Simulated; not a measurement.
## AlPO4 (I-4): band gap by G0W0 on LDA

How far does one-shot GW move the LDA gap of AlPO4 (I-4)?

Main program and level: unnamed code; LDA, then G0W0 on it, plane waves, PAW.

## Step 1: Set-up

The structure is tetragonal, space group I-4 (No. 82). The conventional cell has a = 5.021 Å, b = 5.021 Å, c = 7.378 Å, α = 90.00°, β = 90.00°, γ = 90.00°. Al has 4 O at 1.73 Å nearest. Nearest to P lie 4 O at 1.52 Å. Nearest to O lie 1 P at 1.52 Å and 1 Al at 1.73 Å. Farther neighbours and most contacts between anions are not listed.

The cell and positions are those that the Materials Project relaxed with its own functionals (PBE, PBE+U or r2SCAN), kept fixed.

The logs state that the PAW files were generated under PBE.

## Step 2: The LDA band structure

Levels along a band path and on the mesh show where this functional puts the band edges.

This step: DFT, LDA, plane waves, PAW; PAW set soft_1.

Input file input.yaml:

```yaml
crystal:
  lattice:
    - [-2.5103561541, 2.5103561541, 3.6890807833]
    - [2.5103561541, -2.5103561541, 3.6890807833]
    - [2.5103561541, 2.5103561541, -3.6890807833]
  atoms:
    - { symbol: Al, position: [0.0, 0.0, 0.0] }
    - { symbol: P, position: [0.75, 0.25, 0.5] }
    - { symbol: O, position: [0.96197863, 0.59811174, 0.82492434] }
    - { symbol: O, position: [0.86294571, 0.03802137, 0.63613311] }
    - { symbol: O, position: [0.7731874, 0.13705429, 0.17507566] }
    - { symbol: O, position: [0.40188826, 0.2268126, 0.36386689] }
kpoints:
  mp_grid: { grid: [6, 6, 6] }
  band_path:
    path:
      - [[0.0, 0.0, 0.0], [0.0, 0.0, 0.5], [0.25, 0.25, 0.25], [0.0, 0.5, 0.0], [0.0, 0.0, 0.0], [0.5, 0.5, -0.5], [0.36576422, 0.63423578, -0.36576422]]
      - [[-0.36576422, 0.36576422, 0.36576422], [0.0, 0.0, 0.0]]
      - [[0.0, 0.0, 0.5], [-0.23152845, 0.23152845, 0.5]]
      - [[0.5, 0.5, -0.23152845], [0.5, 0.5, -0.5]]
    npoints: 10
hamiltonian:
  xc: lda
  pseudopotentials: { kind: paw, paw: { folder: soft_1 }, xc_functional: pbe }
scf:
  occupations: { method: fermi_dirac, width: 0.02 }
  n_extra_bands: 6
output:
  eigenvalues: true
  write_density: true
  write_potential: true
  elf: true
  volumetric_format: npy
```

Command:

```bash
dft run input.yaml --threads 2 --pin off --max-ram 73728MiB --backend cuda --events-out ev --progress --plain --runs-dir out --devices 1 --max-vram 13GiB
```

Numbers of over 12 decimals in the logs are rounded to 6 here.

What it wrote:

```text
scf.n_extra_bands = 6 over 16 filled bands (N_el = 32.0): the run solves 22 bands
GPUs: using 1 of 1 available (devices: 1).
Engine: dft, x86_64-unknown-linux-gnu
Pseudopotentials: kind: paw
Pseudopotential: Al, paw, valence charge 3, recommended cutoff 420 eV (normal), soft_1/Al.paw
Pseudopotential: P, paw, valence charge 5, recommended cutoff 420 eV (normal), soft_1/P.paw
Pseudopotential: O, paw, valence charge 6, recommended cutoff 420 eV (normal), soft_1/O.paw
Functional definition: SPW92
  exchange = slater_x
  correlation = pw_c
device memory: the entry about to start is reckoned to put 2.0 GiB on a device that reports 74.8 GiB free (of which the cap on the GPU budget leaves the run 13.0 GiB)
GPU FFT provider: cuFFT
GPU libraries: cuBLAS 13.8.2, cuFFT 12.4.0, cuSOLVER 12.3.4
Crystal: 6 atoms, lattice volume = 92.993 Å³
Basis set: ecut = 420 eV, 1849 PW (Γ)
Bands: 22, of which v1, the nominal top of the filled ones, is band 16 counted from 1 (15 counted from 0)
Symmetry: 4 space group operations
Space group: I-4 (ITA 82), of the structure as read, at distance tolerance 4.5e-5 Å
k-points: 36 of 216 (time reversal used)
Non-local potential: Al, projectors of the file, l = 0: 2, l = 1: 2, l = 2: 1
Non-local potential: P, projectors of the file, l = 0: 2, l = 1: 2, l = 2: 1
Non-local potential: O, projectors of the file, l = 0: 2, l = 1: 2, l = 2: 1
PAW form: soft (Blöchl's): semilocal exchange-correlation on the pseudo side does not see the compensation charge
PAW frozen core: Al, regenerated for the run's functional, and the local potential with it (the file was generated under x = pbe(κ = 0.804, μ = 0.219515), c = pbe(β = 0.066725))
PAW frozen core: P, regenerated for the run's functional, and the local potential with it (the file was generated under x = pbe(κ = 0.804, μ = 0.219515), c = pbe(β = 0.066725))
PAW frozen core: O, regenerated for the run's functional, and the local potential with it (the file was generated under x = pbe(κ = 0.804, μ = 0.219515), c = pbe(β = 0.066725))
PAW one-centre angular grid: Al, 110 points (default); XC on 64 Gauss nodes
PAW one-centre angular grid: P, 110 points (default); XC on 64 Gauss nodes
PAW one-centre angular grid: O, 110 points (default); XC on 64 Gauss nodes
Initial density: superposition of atomic densities (chi_scale 0.1, normalization cell, long waves kept (reshape's long-wave potential 0.00 eV rms))
Initial wavefunctions: pseudopotential atomic-orbital guess
GPU buffer pool allocated for 46656 grid points (all kernels)
GPU transforms: local potential and band sums: pruned to the plane-wave sphere, on 36×36×36
Functional: x = slater, c = lda
SCF iter   1: F=—  HF=-3469.263891 eV  |F-HF|=—  |Δ(HF+E_count)|=         —  Δρ=1.15e-1  dr2=1.09e1  ethr=3.10e-3  ⟨swp⟩=7.5  Hψ=4922  notcnv=0
preconditioner: auto → none  [insulator: Δε(μ)=7.302 eV  Ē_g=17.793 eV  σ=0.020 eV  W_gap=1.00  n_scr=14 (ndim 8)  ℏωp=21.8 eV  f_vac=0.165  D(μ)=0.00/eV (n_scr^D=0)  ε∞_Penn≈2.5]
SCF iter   2: F=—  HF=-3466.378850 eV  |F-HF|=—  |Δ(HF+E_count)|=    2.89e0  Δρ=6.09e-2  dr2=1.57e0  ethr=3.10e-3  ⟨swp⟩=4.2  Hψ=2325  notcnv=0  defer=54
SCF iter   3: F=—  HF=-3465.913920 eV  |F-HF|=—  |Δ(HF+E_count)|=   4.65e-1  Δρ=1.77e-2  dr2=1.25e-1  ethr=3.10e-3  ⟨swp⟩=2.7  Hψ=1495  notcnv=0  defer=54
SCF iter   4: F=—  HF=-3465.889598 eV  |F-HF|=—  |Δ(HF+E_count)|=   2.43e-2  Δρ=1.77e-3  dr2=3.68e-3  ethr=3.92e-4  ⟨swp⟩=2.7  Hψ=1587  notcnv=0  defer=54
SCF iter   5: F=—  HF=-3465.888810 eV  |F-HF|=—  |Δ(HF+E_count)|=   7.88e-4  Δρ=3.97e-4  dr2=9.18e-5  ethr=1.15e-5  ⟨swp⟩=3.4  Hψ=1719  notcnv=0  defer=54
SCF iter   6: F=—  HF=-3465.888892 eV  |F-HF|=—  |Δ(HF+E_count)|=   8.27e-5  Δρ=9.35e-5  dr2=3.25e-6  ethr=2.87e-7  ⟨swp⟩=2.7  Hψ=1473  notcnv=0  defer=54
SCF iter   7: F=-3465.888894 eV  HF=-3465.888894 eV  |F-HF|=2.42e-8  |Δ(HF+E_count)|=   1.35e-6  Δρ=1.66e-5  dr2=8.52e-8  ethr=3.13e-10  ⟨swp⟩=11.5  Hψ=4383  notcnv=0
SCF 1 converged in 7 iterations: F = -3465.888894 eV  dr2 = 8.52e-8
  greatest PAW one-centre occupation: 0.857 electrons in one spin orbital (limit 2), on the O atom at site 2 (counted from 0), in its partial waves of l = 0
device memory: the entry about to start is reckoned to put 1.9 GiB on a device that reports 73.0 GiB free (of which the cap on the GPU budget leaves the run 13.0 GiB)
NSCF: frozen V_eff on 94 k-points, pencils in batches of 32, up to order 100
SCF converged after 7 iterations
Free energy (F): -3465.888894 eV
Harris-Foulkes:  -3465.888894 eV  (|F-HF|=2.42e-8)
Internal energy: -3465.888894 eV  (E = F + TS)
E sigma→0 (E₀):  -3465.888894 eV
Fermi energy:    2.972441 eV
--- Per-component energies (eV) ---
  E_band       = -213.690052
  E_kinetic    = 785.367922
  E_local      = -2463.973577  (includes V_loc(G=0)·N_el)
  E_nonlocal   = 260.302678
  E_hartree    = 927.810322
  E_xc         = -393.321029
  E_vxc        = -455.595051  (∫ρ·V_xc dr)
  E_paw        = -1585.957169  (= ΣΔE_a)
  E_vpaw       = -195.403949  (= ΣTr[D̂ρ^β])
  E_aug_tail   = 0.003257  (compensation charges beyond the density's cutoff)
  E_ewald      = -996.682051
  E_core_change = 0.560754  (= ΣΔE_core)
  E_smearing   = -0.000000  (= −TS)
  E_closure    = -0.000000  (closes the sum)
  Σ components = -3465.888894   (vs F -3465.888894, Δ=0.00e0)
--- Band table (eV; the first three rows and the last of 36) ---
  k-point 0: bands = [... 12 lower, -1.5761, -0.4259, 0.1419, 0.1419, 5.7755, 8.7757, 10.3606, 10.3606, ... 2 higher]
  k-point 1: bands = [... 12 lower, -1.6399, -0.3932, 0.0606, 0.0851, 6.3165, 9.0692, 9.7161, 10.2144, ... 2 higher]
  k-point 2: bands = [... 12 lower, -1.5870, -0.3740, -0.1004, -0.0463, 7.5790, 9.3266, 9.6447, 10.1415, ... 2 higher]
  k-point 35: bands = [... 12 lower, -1.9527, -0.7282, -0.1292, -0.1292, 8.4412, 8.9465, 10.1059, 10.1059, ... 2 higher]
```

It took 10 s on 1 × NVIDIA H100 80GB HBM3 (shared by 6 runs) with 2 threads of AMD EPYC 7R13 (Zen 3), shared host; peak memory 0.9 GiB; 2.7 s of CPU time.

In the SCF lines HF is the Harris–Foulkes energy and dr2 the Hartree energy of the density residual, in eV; the loop may stop once dr2 is under the threshold and the program's other checks hold. Hψ counts applications of the Hamiltonian.

Numbers from this step:

| Property | Result |
| --- | --- |
| filled bands | 16 |
| gap | 5.634 eV |
| valence top at | Γ |
| conduction bottom at | Γ |
| least direct gap | 5.634 eV |

Over mesh and path the gap is 5.634 eV, direct, at k = Γ.

Electronic bands along the path, in eV, zero at the top of the highest nominally filled band:

```
     point  band 13  band 14  band 15  band 16  band 17  band 18  band 19  band 20
         Γ    -1.72    -0.57     0.00     0.00     5.63     8.63    10.22    10.22
   halfway    -1.79    -0.52    -0.16    -0.12     6.76     9.15     9.42     9.97
         X    -1.58    -0.55    -0.30    -0.28     8.43     9.02     9.83     9.88
   halfway    -1.58    -0.57    -0.32    -0.32     8.53     9.08     9.52     9.73
         P    -1.57    -0.59    -0.37    -0.34     8.72     9.16     9.18     9.55
   halfway    -1.66    -0.67    -0.40    -0.16     8.32     8.58     9.41     9.81
         N    -1.73    -0.63    -0.37    -0.12     7.89     8.43     9.51     9.90
   halfway    -1.73    -0.58    -0.16    -0.08     6.46     8.98     9.55    10.14
         Γ    -1.72    -0.57     0.00     0.00     5.63     8.63    10.22    10.22
   halfway    -1.95    -0.66    -0.16    -0.16     6.68     8.86    10.04    10.04
         M    -2.09    -0.87    -0.27    -0.27     8.30     8.80     9.96     9.96
   halfway    -1.93    -0.85    -0.33    -0.26     8.40     8.88     9.67     9.94
         S    -1.70    -0.78    -0.46    -0.23     8.67     8.97     9.13     9.87
jump to S0    -1.70    -0.78    -0.46    -0.23     8.67     8.97     9.13     9.87
   halfway    -1.69    -0.55    -0.28    -0.09     6.81     9.24     9.37    10.12
         Γ    -1.72    -0.57     0.00     0.00     5.63     8.63    10.22    10.22
 jump to X    -1.58    -0.55    -0.30    -0.28     8.43     9.02     9.83     9.88
   halfway    -1.58    -0.55    -0.38    -0.29     8.56     9.08     9.60    10.02
         R    -1.62    -0.67    -0.41    -0.33     8.84     9.15     9.36     9.48
 jump to G    -1.62    -0.67    -0.41    -0.33     8.84     9.15     9.36     9.48
   halfway    -1.83    -0.83    -0.32    -0.30     8.50     8.96     9.62     9.75
         M    -2.09    -0.87    -0.27    -0.27     8.30     8.80     9.96     9.96
```

ELF in the ac plane of the conventional cell at fractional y = 0.000, with atoms of Al and P within 0.2 Å of it. It is the smooth field of the valence electrons, not physical close to the nuclei.

Ten even steps from '0' (0.00) to '9' (0.83), each cell a mean:
```
02798621479850
16999842699983
17999964899994
15899942799973
03567510377641
01123300132210
00012433331000
00012333331000
00011111121000
00000000000000
00000000000000
00000000000000
00000000000000
00000000000000
00000000000000
00000000000000
11100000000111
01100000000111
00011000011100
00244300244310
```
Columns run along a (5.0 Å), rows up along c (7.4 Å), edges of the conventional cell, whose origin can differ from the input's. Atoms in or near the plane, at fractional coordinates: Al at (0.00, 0.00), P at (0.50, 0.75).

Valence density in the ac plane of the conventional cell at fractional y = 0.000, with atoms of Al and P within 0.2 Å of it. It is the smooth field of the valence electrons, not physical close to the nuclei.

Ten steps, logarithmic in the rise over the least value, from '_' (0.0 e/Å³) to '@' (3.0 e/Å³), each cell a mean:
```
::==******++----==******++--
--++##@@%%##++++**%%@@%%**==
==++%%@@@@%%****##@@@@@@**==
--==**%%%%%%##**##%%%%##++--
::--==**####++--**##**++==::
....::==++**++==**++==--::..
____..::==++******++--::..__
____..::--==++++++==::..____
______..::----==----::..____
________..::::::::....______
____________......__________
____________________________
____________________________
____________________________
....____________________....
::::....______________..::::
----::..____________..::::--
------::..__________..::----
::----::::..____....::------
::::====--::....::--====--::
```
Columns run along a (5.0 Å), rows up along c (7.4 Å), edges of the conventional cell, whose origin can differ from the input's. Atoms in or near the plane, at fractional coordinates: Al at (0.00, 0.00), P at (0.50, 0.75).

[end of part 1 of 2]

[Paths, hosts, dates, memory and timing lines, banners, echoed tables and standing remarks are left out of the program output.]

[Logs are printed without paths, hosts, clocks, repeated set-up lines and the standing remarks that a program may print on its own settings, such as how far it seeks lower states.]

[Runs of the session that timed out or met a known fault of the program may be left out.]

[Cells called generated may have been cut or substituted from an entry of the Crystallography Open Database or the Materials Project.]

[Hosts, paths, dates, database ids (printed as entryN), source tags and the programs' standing remarks are cut or masked in the printed files.]

[Where an RPA ε∞ is given, it is that of the G0W0 mesh and is not shown converged in it. Names of k-points follow the symmetry that the program found, which can be lower than the space group named. Band edges on a path are those of the sampled points; other points can move an edge, and change direct to indirect where valleys lie close.]

[Hybrid gaps are those of their k-mesh and are not shown converged in it.]
